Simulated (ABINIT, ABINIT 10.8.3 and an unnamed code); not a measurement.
## ZnWO4 (P2/c): one GW calculation in two programs

At matched settings, how closely do two programs agree for ZnWO4 (P2/c)?

Program: ABINIT 10.8.3 and the unnamed code. Level of theory: LDA and many-body steps on it, plane waves. Results are calculated unless marked as measured.

## (1) The structure

The structure is monoclinic, space group P2/c (No. 13). Conventional cell: a = 4.699 Å, b = 5.729 Å, c = 4.937 Å, α = 90.00°, β = 90.61°, γ = 90.00°. Nearest to Zn lie 6 O at 2.03 to 2.23 Å. Nearest to W lie 6 O at 1.80 to 2.14 Å. Nearest to O lie 2 W at 1.92 to 2.14 Å and 1 Zn at 2.03 Å. Nearest to O lie 1 W at 1.80 Å and 2 Zn at 2.09 to 2.23 Å. Farther neighbours and most contacts between anions are not listed.

The cell and positions come from the Crystallography Open Database and are kept as given unless a step says otherwise. Spin-orbit coupling is left out unless a step names it.

## (2) Empty states on the mesh, 4×2×2 mesh, 498 bands

This step: ABINIT 10.8.3; DFT, LDA, plane waves, norm-conserving pseudopotentials.

The sums over transitions need many empty states on a uniform mesh; this step solves for them.

File run.abi:

```
acell 3*1.0 Angstrom
rprim 
  4.698600000000 0.000000000000 0.000000000000
  0.000000000000 5.729300000000 0.000000000000
  -0.052988409000 0.000000000000 4.936415614400
ntypat 3
znucl 30 74 8
natom 12
typat 1 1 2 2 3 3 3 3 3 3 3 3
xred 
  0.500000000000 0.684000000000 0.250000000000
  0.500000000000 0.316000000000 0.750000000000
  0.000000000000 0.182580000000 0.250000000000
  0.000000000000 0.817420000000 0.750000000000
  0.216900000000 0.105100000000 0.936300000000
  0.783100000000 0.105100000000 0.563700000000
  0.783100000000 0.894900000000 0.063700000000
  0.216900000000 0.894900000000 0.436300000000
  0.256500000000 0.377700000000 0.399600000000
  0.743500000000 0.377700000000 0.100400000000
  0.743500000000 0.622300000000 0.600400000000
  0.256500000000 0.622300000000 0.899600000000
pp_dirpath "pseudos"
pseudos "Zn.upf, W.upf, O.upf"
ecut 36
ngkpt 4 2 2
nshiftk 1
shiftk 0 0 0
kptopt 1
chksymbreak 0
iscf -2
irdden 1
istwfk *1
nband 498
nbdbuf 44
tolwfr 1e-09
nstep 60
prtvol 0
indata_prefix "in"
outdata_prefix "out"
tmpdata_prefix "tmp"
```

Started as:

```console
$ OMP_NUM_THREADS=1 mpirun -n 12 abinit run.abi > log
```

Numbers of over 12 decimals in the logs are rounded to 6 here.

The program printed:

```text
.Version 10.8.3 of ABINIT. v10.8.2 released Aug 2026.

 Symmetries : space group P2/c (# 13); Bravais mP (primitive monocl.)
[... echo of the input left out ...]
== DATASET  1 ==================================================================
-   mpi_nproc: 12, omp_nthreads: 1 (-1 if OMP is not activated)

--- !DatasetInfo
iteration_state: {dtset: 1, }
dimensions: {natom: 12, nkpt: 12, mband: 498, nsppol: 1, nspinor: 1, nspden: 1, mpw: 9270, }
cutoff_energies: {ecut:  36.0, pawecutdg:  -1.0, }
[...]
4.46982    4.47514    4.49373    4.49545    4.49667    4.49674    4.50793    4.52319
   4.52583    4.53361    4.54239    4.54423    4.54515    4.55724    4.56365    4.57541
   4.57930    4.58642
 prteigrs : prtvol=0 or 1, do not print more k-points.

== END DATASET(S) ==============================================================
================================================================================

 -outvars: echo values of variables after computation  --------
            nband         498
             nkpt          12
          spgroup          13
 [... the other variables as echoed above ...]

 Calculation completed.
```

Elapsed: 16 min, on 12 MPI ranks of Arm Neoverse N1, shared host; peak memory 2 GiB; 3.3 h of CPU time.

Numbers from this step:

```
gap                                                           : 2.885 eV
k of the valence top                                          : 0, 0.5, 0
k of the conduction bottom                                    : 0, 0.5, 0
least direct gap                                              : 2.885 eV
k points computed                                             : 12
lowest point of the top converged band, above the valence top : 110.8532 eV
```

On this mesh the gap is 2.885 eV.

The density comes from a self-consistent run that is not shown.

## (3) Screening, 4×2×2 mesh, 219 bands, screening to 141.5 eV

The RPA dielectric matrix is built and inverted for each q.

This step: RPA screening on LDA, plane waves, norm-conserving pseudopotentials.

run.abi: that of step 2 with these lines changed.

```diff
@@ -30,10 +30,11 @@
 chksymbreak 0
-iscf -2
-irdden 1
 istwfk *1
-nband 498
-nbdbuf 44
-tolwfr 1e-09
-nstep 60
-prtvol 0
+occopt 1
+irdwfk 1
+optdriver 3
+nband 219
+ecuteps 5.2
+inclvkb 2
+awtr 1
+symchi 1
 indata_prefix "in"
```

Started as:

```console
$ OMP_NUM_THREADS=1 mpirun -n 16 abinit run.abi > log
```

The program printed:

```text
.Version 10.8.3 of ABINIT. v10.8.2 released Aug 2026.

 Symmetries : space group P2/c (# 13); Bravais mP (primitive monocl.)
[... echo of the input left out ...]
== DATASET  1 ==================================================================
-   mpi_nproc: 16, omp_nthreads: 1 (-1 if OMP is not activated)

--- !DatasetInfo
iteration_state: {dtset: 1, }
dimensions: {natom: 12, nkpt: 12, mband: 219, nsppol: 1, nspinor: 1, nspden: 1, mpw: 9270, }
cutoff_energies: {ecut:  36.0, pawecutdg:  -1.0, }
electrons: {nelect:   1.16000000E+02, charge:   0.00000000E+00, occopt:   1.00000000E+00, tsmear:   1.00000000E-02, }

 SCREENING: Calculation of the susceptibility and dielectric matrices

 Based on a program developped by R.W. Godby, V. Olevano, G. Onida, and L. Reining.
 Incorporated in ABINIT by V. Olevano, G.-M. Rignanese, and M. Torrent.
.Using double precision arithmetic ; gwpc =  8

[... cell and pseudopotentials left out ...]
--------------------------------------------------------------------------------

 ==== K-mesh for the wavefunctions ====
 Number of points in the irreducible wedge :    12
[... list of points left out ...]
 Together with  4 symmetry operations and time-reversal symmetry
 yields    16 points in the full Brillouin Zone.

 ==== Q-mesh for the screening function ====
 Number of points in the irreducible wedge :    12
[... list of points left out ...]
 Together with  4 symmetry operations and time-reversal symmetry
 yields    16 points in the full Brillouin Zone.

 setmesh: FFT mesh size selected  =    36x   45x   36
          total number of points  =        58320

 vcoul_init : cutoff-mode = AUXILIARY_FUNCTION
 q-points for optical limit:   1
     1)      0.000010    0.000020    0.000030

- screening: taking advantage of time-reversal symmetry
- Maximum band index for partially occupied states nbvw = 58
- Remaining bands to be divided among processors   nbcw = 161
- Number of bands treated by each node ~10

 Number of electrons calculated from density =  116.0000; Expected =  116.0000
 average of density, n =  0.129354
 r_s =    1.2266
 omega_plasma =   34.6933 [eV]

 calculating chi0 at frequencies [eV] :
  1    0.000000E+00    0.000000E+00
  2    0.000000E+00    3.469328E+01

--------------------------------------------------------------------------------
  q-point number  1        q = ( 0.000000, 0.000000, 0.000000) [r.l.u.]
--------------------------------------------------------------------------------
[... chi0 elements left out ...]
 For q-point:  0.000010 0.000020 0.000030
  dielectric constant =   5.5298
  dielectric constant without local fields =   6.3313

  Average fulfillment of the sum rule on Im[epsilon] for q-point    1 :     49.10  [%]
[... wings left out ...]
  q-point number  2        q = ( 0.250000, 0.000000, 0.000000) [r.l.u.]
--------------------------------------------------------------------------------
[... chi0 elements left out ...]
  Average fulfillment of the sum rule on Im[epsilon] for q-point    2 :     57.28  [%]

 [... 10 further q-points ...]
```

Wall time 12 min (16 MPI ranks); peak memory 18 GiB; 3.1 h of CPU time.

This step gave:

```yaml
eps_infinity_with_local_fields_on_this_mesh_along_the_program_s_q_direction: 5.530
the_same_without_local_fields: 6.331
plasma_frequency: 34.69 eV
plane_waves_in_the_screening_matrix: 519
```

Local fields lower ε∞ by 13 %. On a Γ-centred mesh this coarse the value itself is usually too large, while a short band sum pulls it down.

## (4) ABINIT, norm-conserving, Godby-Needs plasmon pole

The self-energy is evaluated for the states that the input lists, and the levels follow from it, in one-shot runs by the linearised quasiparticle equation.

This step: G0W0 on LDA, plane waves, norm-conserving pseudopotentials.

run.abi: that of step 3 with these lines changed.

```diff
@@ -33,8 +33,17 @@
 irdwfk 1
-optdriver 3
+optdriver 4
 nband 219
+gwcalctyp 0
+ecutsigx 36
+symsigma 1
+nkptgw 2
+kptgw 
+  0.0000000000 0.5000000000 0.0000000000
+  0.0000000000 0.0000000000 0.0000000000
+bdgw 
+  57 60
+  57 60
 ecuteps 5.2
-inclvkb 2
-awtr 1
-symchi 1
+irdscr 1
+ppmodel 1
 indata_prefix "in"
```

The program printed:

```text
.Version 10.8.3 of ABINIT. v10.8.2 released Aug 2026.

 Symmetries : space group P2/c (# 13); Bravais mP (primitive monocl.)
[... echo of the input left out ...]
== DATASET  1 ==================================================================
-   mpi_nproc: 16, omp_nthreads: 1 (-1 if OMP is not activated)

--- !DatasetInfo
iteration_state: {dtset: 1, }
dimensions: {natom: 12, nkpt: 12, mband: 219, nsppol: 1, nspinor: 1, nspden: 1, mpw: 9270, }
cutoff_energies: {ecut:  36.0, pawecutdg:  -1.0, }
electrons: {nelect:   1.16000000E+02, charge:   0.00000000E+00, occopt:   1.00000000E+00, tsmear:   1.00000000E-02, }

 SIGMA: Calculation of the GW corrections

 Based on a program developped by R.W. Godby, V. Olevano, G. Onida, and L. Reining.
 Incorporated in ABINIT by V. Olevano, G.-M. Rignanese, and M. Torrent.
.Using double precision arithmetic ; gwpc =  8

[... cell and pseudopotentials left out ...]
--------------------------------------------------------------------------------

 ==== K-mesh for the wavefunctions ====
 Number of points in the irreducible wedge :    12
[... list of points left out ...]
 Together with  4 symmetry operations and time-reversal symmetry
 yields    16 points in the full Brillouin Zone.

 ==== Q-mesh for screening function ====
 Number of points in the irreducible wedge :    12
[... list of points left out ...]
 Together with  4 symmetry operations and time-reversal symmetry
 yields    16 points in the full Brillouin Zone.

 vcoul_init : cutoff-mode = AUXILIARY_FUNCTION
 q-points for optical limit:   1
     1)      0.000010    0.000020    0.000030
 setmesh: FFT mesh size selected  =    48x   60x   54
          total number of points  =       155520

 Number of electrons calculated from density =  116.0000; Expected =  116.0000
 average of density, n =  0.129354
 r_s =    1.2266
 omega_plasma =   34.6933 [eV]

 === KS Band Gaps ===
  >>>> For spin  1
   Minimum direct gap =   2.8848 [eV], located at k-point      :   0.0000  0.5000  0.0000
   Fundamental gap    =   2.8848 [eV], Top of valence bands at :   0.0000  0.5000  0.0000
                                       Bottom of conduction at :   0.0000  0.5000  0.0000
 SIGMA fundamental parameters:
 PLASMON POLE MODEL  1
 number of plane-waves for SigmaX                 9239
 number of plane-waves for SigmaC and W            519
 number of plane-waves for wavefunctions          9239
 number of bands                                   219
 number of independent spin polarizations            1
 number of spinorial components                      1
 number of k-points in IBZ                          12
 number of q-points in IBZ                          12
 number of symmetry operations                       4
 number of k-points in BZ                           16
 number of q-points in BZ                           16
 number of frequencies for dSigma/dE                 9
 frequency step for dSigma/dE [eV]                0.25
 number of omega for Sigma on real axis              0
 max omega for Sigma on real axis  [eV]           0.00
 zcut for avoiding poles [eV]                     0.10

 EPSILON^-1 parameters (SCR file):
 dimension of the eps^-1 matrix on file            519
 dimension of the eps^-1 matrix used               519
 number of plane-waves for wavefunctions          9239
 number of bands                                   219
 number of q-points in IBZ                          12
 number of frequencies                               2
 number of real frequencies                          1
 number of imag frequencies                          1

 matrix elements of self-energy operator (all in [eV])

 Perturbative Calculation

--- !SelfEnergy_ee
iteration_state: {dtset: 1, }
kpoint     : [   0.000,    0.500,    0.000, ]
spin       : 1
KS_gap     :    2.885
QP_gap     :    4.684
Delta_QP_KS:    1.799
data: !SigmaeeData |
     Band     E0 <VxcDFT>   SigX SigC(E0)      Z dSigC/dE  Sig(E)    E-E0       E
       57   4.742 -19.653 -24.537   4.768   0.781  -0.280 -19.743  -0.090   4.652
       58   5.227 -21.858 -26.921   4.908   0.787  -0.270 -21.979  -0.121   5.106
       59   8.112 -17.481 -11.845  -3.604   0.825  -0.212 -15.804   1.678   9.789
       60   9.036 -18.313 -12.545  -3.528   0.817  -0.224 -16.483   1.831  10.867

--- !SelfEnergy_ee
iteration_state: {dtset: 1, }
kpoint     : [   0.000,    0.000,    0.000, ]
spin       : 1
KS_gap     :    3.593
QP_gap     :    5.360
Delta_QP_KS:    1.767
data: !SigmaeeData |
     Band     E0 <VxcDFT>   SigX SigC(E0)      Z dSigC/dE  Sig(E)    E-E0       E
       57   4.970 -19.937 -24.981   4.938   0.780  -0.281 -20.020  -0.083   4.887
       58   4.982 -20.586 -25.499   4.813   0.785  -0.274 -20.665  -0.078   4.903
       59   8.574 -17.732 -12.542  -3.128   0.819  -0.221 -16.043   1.689  10.263
       60   9.029 -18.251 -12.596  -3.490   0.817  -0.224 -16.482   1.769  10.798

== END DATASET(S) ==============================================================
================================================================================

 -outvars: echo values of variables after computation  --------
           etotal      0.0000000000E+00
            nband         219
             nkpt          12
          spgroup          13
 [... the other variables as echoed above ...]

 Calculation completed.
```

Elapsed: 40 s, on 16 MPI ranks; peak memory 7.3 GiB.

Numbers from this step:

| Item | Value |
| --- | --- |
| G0W0 gap on the points computed | 4.683 eV |
| starting gap on the mesh | 2.885 eV |
| k of the valence top | 0, 0.5, 0 |
| k of the conduction bottom | 0, 0.5, 0 |
| Z at the valence top | 0.787 |
| Z at the conduction bottom | 0.825 |
| least direct G0W0 gap on the computed points | 4.683 eV |

The gap on the mesh goes from 2.88 eV to 4.68 eV, a correction of +1.80 eV.

## (5) Screening, 4×2×2 mesh, 219 bands, screening to 141.5 eV

This step: RPA screening on LDA, plane waves, norm-conserving pseudopotentials.

run.abi: that of step 4 with these lines changed.

```diff
@@ -33,17 +33,14 @@
 irdwfk 1
-optdriver 4
+optdriver 3
 nband 219
-gwcalctyp 0
-ecutsigx 36
-symsigma 1
-nkptgw 2
-kptgw 
-  0.0000000000 0.5000000000 0.0000000000
-  0.0000000000 0.0000000000 0.0000000000
-bdgw 
-  57 60
-  57 60
 ecuteps 5.2
-irdscr 1
-ppmodel 1
+inclvkb 2
+awtr 1
+symchi 1
+gwcalctyp 2
+nfreqre 16
+freqremax 40 eV
+nfreqim 8
+spmeth 1
+nomegasf 120
 indata_prefix "in"
```

The program printed:

```text
.Version 10.8.3 of ABINIT. v10.8.2 released Aug 2026.

 Symmetries : space group P2/c (# 13); Bravais mP (primitive monocl.)
[... echo of the input left out ...]
== DATASET  1 ==================================================================
-   mpi_nproc: 16, omp_nthreads: 1 (-1 if OMP is not activated)

--- !DatasetInfo
iteration_state: {dtset: 1, }
dimensions: {natom: 12, nkpt: 12, mband: 219, nsppol: 1, nspinor: 1, nspden: 1, mpw: 9270, }
cutoff_energies: {ecut:  36.0, pawecutdg:  -1.0, }
electrons: {nelect:   1.16000000E+02, charge:   0.00000000E+00, occopt:   1.00000000E+00, tsmear:   1.00000000E-02, }

 SCREENING: Calculation of the susceptibility and dielectric matrices

 Based on a program developped by R.W. Godby, V. Olevano, G. Onida, and L. Reining.
 Incorporated in ABINIT by V. Olevano, G.-M. Rignanese, and M. Torrent.
.Using double precision arithmetic ; gwpc =  8

[... cell and pseudopotentials left out ...]
--------------------------------------------------------------------------------

 ==== K-mesh for the wavefunctions ====
 Number of points in the irreducible wedge :    12
[... list of points left out ...]
 Together with  4 symmetry operations and time-reversal symmetry
 yields    16 points in the full Brillouin Zone.

 ==== Q-mesh for the screening function ====
 Number of points in the irreducible wedge :    12
[... list of points left out ...]
 Together with  4 symmetry operations and time-reversal symmetry
 yields    16 points in the full Brillouin Zone.

 setmesh: FFT mesh size selected  =    36x   45x   36
          total number of points  =        58320

 vcoul_init : cutoff-mode = AUXILIARY_FUNCTION
 q-points for optical limit:   1
     1)      0.000010    0.000020    0.000030

- screening: taking advantage of time-reversal symmetry
- Maximum band index for partially occupied states nbvw = 58
- Remaining bands to be divided among processors   nbcw = 161
- Number of bands treated by each node ~10

 Number of electrons calculated from density =  116.0000; Expected =  116.0000
 average of density, n =  0.129354
 r_s =    1.2266
 omega_plasma =   34.6933 [eV]

 calculating chi0 at frequencies [eV] :
  1    0.000000E+00    0.000000E+00
  2    2.666667E+00    0.000000E+00
  3    5.333333E+00    0.000000E+00
[...]
23    0.000000E+00    8.835776E+01
 24    0.000000E+00    1.244087E+02

--------------------------------------------------------------------------------
  q-point number  1        q = ( 0.000000, 0.000000, 0.000000) [r.l.u.]
--------------------------------------------------------------------------------
[... chi0 elements left out ...]
  [... further frequencies ...]

 No. of calculated frequencies >  15, stop printing
 For q-point:  0.000010 0.000020 0.000030
  dielectric constant =   5.6369
  dielectric constant without local fields =   6.4706

  Average fulfillment of the sum rule on Im[epsilon] for q-point    1 :     49.10  [%]
[... wings left out ...]
  q-point number  2        q = ( 0.250000, 0.000000, 0.000000) [r.l.u.]
--------------------------------------------------------------------------------
[... chi0 elements left out ...]
  [... further frequencies ...]

 No. of calculated frequencies >  15, stop printing
  Average fulfillment of the sum rule on Im[epsilon] for q-point    2 :     57.28  [%]

 [... 10 further q-points ...]
```

The job ended after 13 min (16 MPI ranks; peak memory 25 GiB; 3.5 h of CPU time).

Numbers from this step:

- ε∞ with local fields, on this mesh, along the program's q direction: 5.637
- the same without local fields: 6.471
- plasma frequency: 34.69 eV
- plane waves in the screening matrix: 519

(Continued in part 2 of 3.)

[Paths, hosts, dates, memory and timing lines, banners, echoed tables and standing remarks are left out of the program output.]

[Logs are printed without paths, hosts, clocks, repeated set-up lines and the standing remarks that a program may print on its own settings, such as how far it seeks lower states.]

[Runs of the session that timed out or met a known fault of the program may be left out.]

[Hosts, paths, dates, database ids (printed as entryN), source tags and the programs' standing remarks are cut or masked in the printed files.]

[G0W0 gaps are taken among the corrected bands and points alone; a level outside them can change the order at an edge.]

[Where the unnamed code stands beside ABINIT at settings called matched, ABINIT's density can come from a denser mesh and the files from another edition; pairs whose starting gaps differed by over 0.03 eV were left out, so agreement reads better than it is.]
